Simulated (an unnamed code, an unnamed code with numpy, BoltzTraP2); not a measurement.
## AgI: Seebeck coefficient, 300 K against p-type doping, fitted and tested on a withheld row

System: AgI, 1 Ag and 1 I in the cell, space group I-4m2. Cell as run: a = 4.488, b = 4.488, c = 4.488 Å, angles 120.0, 120.0, 90.1°, 2 atoms. From the study “AgI: band edges, effective masses and transport”.

Method: DFT LDA, scalar-relativistic, plane waves, PAW (unnamed code). Settings shared by all rows: cutoff 420 eV. Semilocal functionals usually give gaps that are too small, and light masses that are too light along with them. Spin–orbit coupling is left out, which can shift and split bands of the heavier elements.

Boltzmann transport in rigid bands with a constant relaxation time, without phonon drag. Mean of the diagonal.

Results; the value marked ? is withheld:

```csv
p-type doping (cm⁻³),"Seebeck coefficient, 300 K (μV/K)"
1.000e17,778.5
1.000e18,?
3.000e18,485.9
1.000e19,383.1
3.000e19,291.0
1.000e20,194.7
3.000e20,115.3
1.000e21,54.9
```

Fit the rows given and predict the Seebeck coefficient, 300 K at p-type doping = 1.000e18 cm⁻³.

**Law.** For a non-degenerate semiconductor the Seebeck coefficient moves by (k/e) ln 10 = 198 μV/K for each decade of carriers, a straight line in log10 n. Only rows with |S| over 200 μV/K (a picked bound, near the onset of degeneracy) and past any maximum of |S| are used. In symbols, S = c0 + c1 log10 n, with Seebeck coefficient, 300 K in μV/K.

**Fit.** Least squares on 4 rows: the means are 18.4885 for log10 n and 484.625 for the value; the sums about the means are Sxx = 3.45453 and Sxy = -680.776. So c1 = Sxy/Sxx = -197.068 and c0 = 484.625 − c1 × 18.4885 = 4128.11.

```csv
p-type doping (cm⁻³),log10 n,computed,fit,computed − fit
1.000e17,17,778.5,777.95,0.55
3.000e18,18.477,485.9,486.88,-0.98
1.000e19,19,383.1,383.82,-0.72
3.000e19,19.477,291.0,289.82,1.18
```

The slope is -197 μV/K a decade, 99 % of the non-degenerate 198.

**Prediction.** At p-type doping = 1.000e18 cm⁻³, log10 n = 18, so the law predicts 580.89 μV/K. The computed value is 580.2 μV/K, 0.69 below the prediction (0.1 % of it). The row lies between fitted rows, so this is an interpolation. The miss is smaller than the rms residual of the fit, 0.89.

Measured cost of this study's runs, whether or not they are used above (unnamed code, LDA, AgI, 2 atoms, cutoff 420 eV), all on 2 threads of Arm Neoverse V2, shared host:

| run | k-mesh | dense mesh | runs | wall time |
| --- | --- | --- | --- | --- |
| SCF | 6×6×6 | – | 1 | 2.8 s |
| cell relaxation | 8×8×8 | – | 3 | 8.1 to 32 s each |
| SCF, dense-mesh levels and bands, from a saved state | 8×8×8 | 16×16×16 | 1 | 25 s |
| SCF and states at listed k-points, from a saved state | 8×8×8 | – | 1 | 9.5 s |

[Launcher and loader lines and one remark on files are left out of these logs.]

[Logs are printed without paths, hosts, clocks, repeated set-up lines and the standing remarks that a program may print on its own settings, such as how far it seeks lower states.]

[Hosts, paths, dates, database ids (printed as entryN), source tags and the programs' standing remarks are cut or masked in the printed files.]
